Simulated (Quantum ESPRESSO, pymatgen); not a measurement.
**LaSb: a ladder of relaxations against experiment**

The experiment: a structure determination of LaSb (Journal of the Less-Common Metals 166 221 1990; from the Crystallography Open Database) gives coordinates of symmetry Fm-3m and, in the standard setting, a = 6.4900 Å; the temperature isn't stated. Of 2 other database entries left by a screen for date, conditions and known doubts (one for each paper, copies merged, outliers from papers on other subjects dropped), 2 agree within 0.3 % on the edges; their volumes differ by -0.7 to +0.5 %. The edges are given to two decimals, so volume errors under about 0.2 % aren't resolved. The calculations give a static lattice, without the thermal and zero-point expansion that the measured cell holds, so a cell somewhat smaller than measured can be the better one. How near does each level of theory come, and at what cost?

Program: Quantum ESPRESSO 7.5. Level of theory: plane-wave DFT, scalar-relativistic, without spin-orbit coupling; levels PBEsol, LDA, vdW-DF-cx, rVV10, rev-vdW-DF2 and PBEsol-D3(BJ), program as each step says. Results are calculated unless marked as measured.

Most raw output is cut from this account.

### Step 1. The structure

The structure is cubic, space group Fm-3m (No. 225). Conventional cell: a = 6.490 Å, b = 6.490 Å, c = 6.490 Å, α = 90.00°, β = 90.00°, γ = 90.00°. Nearest to La lie 6 Sb at 3.25 Å. Nearest to Sb lie 6 La at 3.25 Å. Farther neighbours are not listed.

### Step 2. PBEsol, the base run (Quantum ESPRESSO, GBRV 1.5 ultrasoft)

PBEsol is the base level; it sets the cell against which the other runs are read. The cutoff is 544 eV.

File pw.in:

```
&control
  calculation = 'vc-relax'
  pseudo_dir = './'
  outdir = './tmp'
  disk_io = 'none'
  tstress = .true.
  tprnfor = .true.
  forc_conv_thr = 3.89e-04
  etot_conv_thr = 1.0e-4
  nstep = 60
/
&system
  ibrav = 0
  nat = 2
  ntyp = 2
  ecutwfc = 40
  ecutrho = 240
  occupations = 'smearing'
  smearing = 'fd'
  degauss = 0.00367
/
&electrons
  conv_thr = 1.0e-08
  mixing_beta = 0.4
  electron_maxstep = 120
/
&ions
/
&cell
  press_conv_thr = 0.15
/
ATOMIC_SPECIES
  La 138.905 la_pbesol_v1.uspp.F.UPF
  Sb 121.760 sb_pbesol_v1.4.uspp.F.UPF
CELL_PARAMETERS angstrom
  0.00000000 3.24500000 3.24500000
  3.24500000 0.00000000 3.24500000
  3.24500000 3.24500000 0.00000000
ATOMIC_POSITIONS crystal
  La 0.00000000 0.00000000 0.00000000
  Sb 0.50000000 0.50000000 0.50000000
K_POINTS automatic
  9 9 9 0 0 0
```

Launch:

```console
$ OMP_NUM_THREADS=1 mpirun -n 4 pw.x -nk 4 -in pw.in > pw.x.log
```

The job ended after 42 s (4 MPI ranks of Arm Neoverse V2, shared host; peak memory 0.61 GiB; 2.8 min of CPU time).

The steps of the relaxation:

| step | energy less that of the first step (eV) | largest force (eV/Å) | volume (Å³) |
| --- | --- | --- | --- |
| 1 | 0.0000 | 0.0000 | 68.34 |
| 2 | -0.0017 | 0.0000 | 68.01 |
| 3 | -0.0032 | 0.0000 | 67.52 |
| 4 | -0.0036 | 0.0000 | 67.16 |
| 5 | -0.0035 | 0.0000 | 67.16 |

| conventional cell, symmetrised | before | after | change |
| --- | --- | --- | --- |
| a (Å) | 6.490 | 6.453 | -0.6 % |
| b (Å) | 6.490 | 6.453 | -0.6 % |
| c (Å) | 6.490 | 6.453 | -0.6 % |
| volume (Å³/atom) | 34.17 | 33.58 | -1.7 % |

The relaxed structure:

```xyz
2
Lattice="0.0000 3.2263 3.2263 3.2263 0.0000 3.2263 3.2263 3.2263 0.0000" Properties=species:S:1:pos:R:3 pbc="T T T"
La    0.0000    0.0000    0.0000
Sb    3.2263    3.2263    3.2263
```

Quantum ESPRESSO ends a cell relaxation with one calculation on a basis chosen anew, whose energy isn't comparable with those of the walk. The program keeps the symmetry of the start, so no distortion to lower symmetry was tested.

Conventional cell: a = 6.4525 Å (-0.58 %); volume 33.581 Å³ an atom.

PBEsol: volume error -1.7 %.

### Step 3. LDA

The local density approximation comes next; it usually gives cells that are too small.

Changes to pw.in since step 2:

```diff
@@ -32,4 +32,4 @@
 ATOMIC_SPECIES
-  La 138.905 la_pbesol_v1.uspp.F.UPF
-  Sb 121.760 sb_pbesol_v1.4.uspp.F.UPF
+  La 138.905 la_lda_v1.uspp.F.UPF
+  Sb 121.760 sb_lda_v1.4.uspp.F.UPF
 CELL_PARAMETERS angstrom
```

It took 45 s on 4 MPI ranks; peak memory 0.61 GiB; 3 min of CPU time.

Conventional cell: a = 6.4005 Å (-1.38 %); volume 32.775 Å³ an atom.

LDA: volume error -4.1 %, against -1.7 % for PBEsol; the edges move by 0.81 % at most.

### Step 4. vdW-DF-cx

vdW-DF-cx is a nonlocal functional that holds dispersion in the density itself; it runs on the PBE potentials.

Changes to pw.in since step 3:

```diff
@@ -20,2 +20,3 @@
   degauss = 0.00367
+  input_dft = 'vdw-df-cx'
 /
@@ -32,4 +33,4 @@
 ATOMIC_SPECIES
-  La 138.905 la_lda_v1.uspp.F.UPF
-  Sb 121.760 sb_lda_v1.4.uspp.F.UPF
+  La 138.905 la_pbe_v1.uspp.F.UPF
+  Sb 121.760 sb_pbe_v1.4.uspp.F.UPF
 CELL_PARAMETERS angstrom
```

Run time: 63 s. Hardware: 4 MPI ranks; peak memory 0.63 GiB.

Conventional cell: a = 6.4634 Å (-0.41 %); volume 33.751 Å³ an atom.

vdW-DF-cx: volume error -1.2 %, against -1.7 % for PBEsol; the edges move by 0.17 % at most.

### Step 5. PBEsol, fixed cell

Holding the measured cell shows how hard the functional pushes on it.

Changes to pw.in since step 4:

```diff
@@ -1,3 +1,3 @@
 &control
-  calculation = 'vc-relax'
+  calculation = 'relax'
   pseudo_dir = './'
@@ -20,3 +20,2 @@
   degauss = 0.00367
-  input_dft = 'vdw-df-cx'
 /
@@ -29,8 +28,5 @@
 /
-&cell
-  press_conv_thr = 0.15
-/
 ATOMIC_SPECIES
-  La 138.905 la_pbe_v1.uspp.F.UPF
-  Sb 121.760 sb_pbe_v1.4.uspp.F.UPF
+  La 138.905 la_pbesol_v1.uspp.F.UPF
+  Sb 121.760 sb_pbesol_v1.4.uspp.F.UPF
 CELL_PARAMETERS angstrom
```

The job ended after 10 s (4 MPI ranks; peak memory 0.54 GiB; 41 s of CPU time).

Fixed cell: the pressure is -0.9 GPa, so this level wants a smaller cell.

### Step 6. rVV10

rVV10 joins a stiff exchange to a nonlocal correlation term; it runs on the PBE potentials.

Changes to pw.in since step 5:

```diff
@@ -1,3 +1,3 @@
 &control
-  calculation = 'relax'
+  calculation = 'vc-relax'
   pseudo_dir = './'
@@ -20,2 +20,3 @@
   degauss = 0.00367
+  input_dft = 'rvv10'
 /
@@ -28,5 +29,8 @@
 /
+&cell
+  press_conv_thr = 0.15
+/
 ATOMIC_SPECIES
-  La 138.905 la_pbesol_v1.uspp.F.UPF
-  Sb 121.760 sb_pbesol_v1.4.uspp.F.UPF
+  La 138.905 la_pbe_v1.uspp.F.UPF
+  Sb 121.760 sb_pbe_v1.4.uspp.F.UPF
 CELL_PARAMETERS angstrom
```

It took 61 s on 4 MPI ranks; peak memory 0.63 GiB.

Conventional cell: a = 6.5841 Å (+1.45 %); volume 35.678 Å³ an atom.

rVV10: volume error +4.4 %, against -1.7 % for PBEsol; the edges move by 2.04 % at most.

### Step 7. rev-vdW-DF2

rev-vdW-DF2 pairs the second vdW-DF kernel with a softer exchange; it runs on the PBE potentials.

Changes to pw.in since step 6:

```diff
@@ -20,3 +20,3 @@
   degauss = 0.00367
-  input_dft = 'rvv10'
+  input_dft = 'vdw-df2-b86r'
 /
```

Wall time 67 s (4 MPI ranks); peak memory 0.63 GiB; 4.4 min of CPU time.

Conventional cell: a = 6.5061 Å (+0.25 %); volume 34.425 Å³ an atom.

rev-vdW-DF2: volume error +0.7 %, against -1.7 % for PBEsol; the edges move by 0.83 % at most.

### Step 8. PBEsol (QE, PseudoDojo)

Quantum ESPRESSO runs PBEsol again with another set of potentials, PseudoDojo 0.4.1 norm-conserving, and a cutoff of 1143 eV that wasn't tested.

Changes to pw.in since step 7:

```diff
@@ -15,4 +15,4 @@
   ntyp = 2
-  ecutwfc = 40
-  ecutrho = 240
+  ecutwfc = 84
+  ecutrho = 336
   occupations = 'smearing'
@@ -20,3 +20,2 @@
   degauss = 0.00367
-  input_dft = 'vdw-df2-b86r'
 /
@@ -33,4 +32,4 @@
 ATOMIC_SPECIES
-  La 138.905 la_pbe_v1.uspp.F.UPF
-  Sb 121.760 sb_pbe_v1.4.uspp.F.UPF
+  La 138.905 La.upf
+  Sb 121.760 Sb.upf
 CELL_PARAMETERS angstrom
```

Run time: 2.2 min. Hardware: 4 MPI ranks; peak memory 0.37 GiB; 8.7 min of CPU time.

Conventional cell: a = 6.4452 Å (-0.69 %); volume 33.468 Å³ an atom.

PBEsol (QE, PseudoDojo): volume error -2.1 %, against -1.7 % for PBEsol; the edges move by 0.11 % at most.

### Step 9. PBEsol-D3(BJ)

Semilocal functionals miss long-range dispersion, so an attractive term is added, which should shrink the cell.

Changes to pw.in since step 8:

```diff
@@ -15,4 +15,4 @@
   ntyp = 2
-  ecutwfc = 84
-  ecutrho = 336
+  ecutwfc = 40
+  ecutrho = 240
   occupations = 'smearing'
@@ -20,2 +20,5 @@
   degauss = 0.00367
+  vdw_corr = 'dft-d3'
+  dftd3_version = 4
+  dftd3_threebody = .false.
 /
@@ -32,4 +35,4 @@
 ATOMIC_SPECIES
-  La 138.905 La.upf
-  Sb 121.760 Sb.upf
+  La 138.905 la_pbesol_v1.uspp.F.UPF
+  Sb 121.760 sb_pbesol_v1.4.uspp.F.UPF
 CELL_PARAMETERS angstrom
```

Elapsed: 49 s, on 4 MPI ranks; peak memory 0.46 GiB; 3.3 min of CPU time.

Conventional cell: a = 6.3636 Å (-1.95 %); volume 32.212 Å³ an atom.

PBEsol-D3(BJ): volume error -5.7 %, against -1.7 % for PBEsol; the edges move by 1.38 % at most.

### Step 10. All runs together

| run | Δa (%) | ΔV (%) | wall time |
| --- | --- | --- | --- |
| PBEsol | -0.58 | -1.7 | 42 s |
| LDA | -1.38 | -4.1 | 45 s |
| vdW-DF-cx | -0.41 | -1.2 | 63 s |
| rVV10 | +1.45 | +4.4 | 61 s |
| rev-vdW-DF2 | +0.25 | +0.7 | 67 s |
| PBEsol (QE, PseudoDojo) | -0.69 | -2.1 | 2.2 min |
| PBEsol-D3(BJ) | -1.95 | -5.7 | 49 s |

Quantum ESPRESSO times are on 4 MPI ranks of Arm Neoverse V2, shared host.

### Step 11. Outcome

* measured volume: 34.170 Å³ an atom
* range over the levels shown, base settings: -5.7 to +4.4 %
* a, rev-vdW-DF2: 6.5061 Å (measured 6.4900 Å)

What this shows: Among the levels shown here at base settings, second runs of a level in another program or with other potentials apart, nearest the measured volume is rev-vdW-DF2 (+0.7 %) and furthest PBEsol-D3(BJ) (-5.7 %). Thermal and zero-point motion add to the measured volume, from a few tenths of a percent in stiff or open networks to a few percent in soft salts, soft metals and crystals of the lightest elements, and a static lattice lacks it, so the fair target lies somewhat below the measured value, by an amount that wasn't calculated. The other entries differ from the reference by up to 0.7 % in volume. The order among levels that lie close together is therefore not settled, and convergence was looked at for the base level at most. PBEsol adds 2.4 points of volume to LDA, and both lie below the measurement. Dispersion changes the volume by -4.0 points in PBEsol-D3(BJ). PBEsol (QE, PseudoDojo) lands -0.3 points from the PBEsol run with GBRV potentials; its own cutoff and mesh weren't tested. Among the Quantum ESPRESSO levels shown, wall times run from 42 s (PBEsol) to 67 s (rev-vdW-DF2); they depend on the number of relaxation steps and on a shared host as well as on the functional. The series held 7 more runs that this account leaves out, of which 2 used unsound settings on purpose. Their results may lie outside the ranges given here.

[Logs are printed without paths, hosts, clocks, repeated set-up lines and the standing remarks that a program may print on its own settings, such as how far it seeks lower states.]

[Hosts, paths, dates, database ids (printed as entryN), source tags and the programs' standing remarks are cut or masked in the printed files.]

[Quantum ESPRESSO's closing line is left out.]
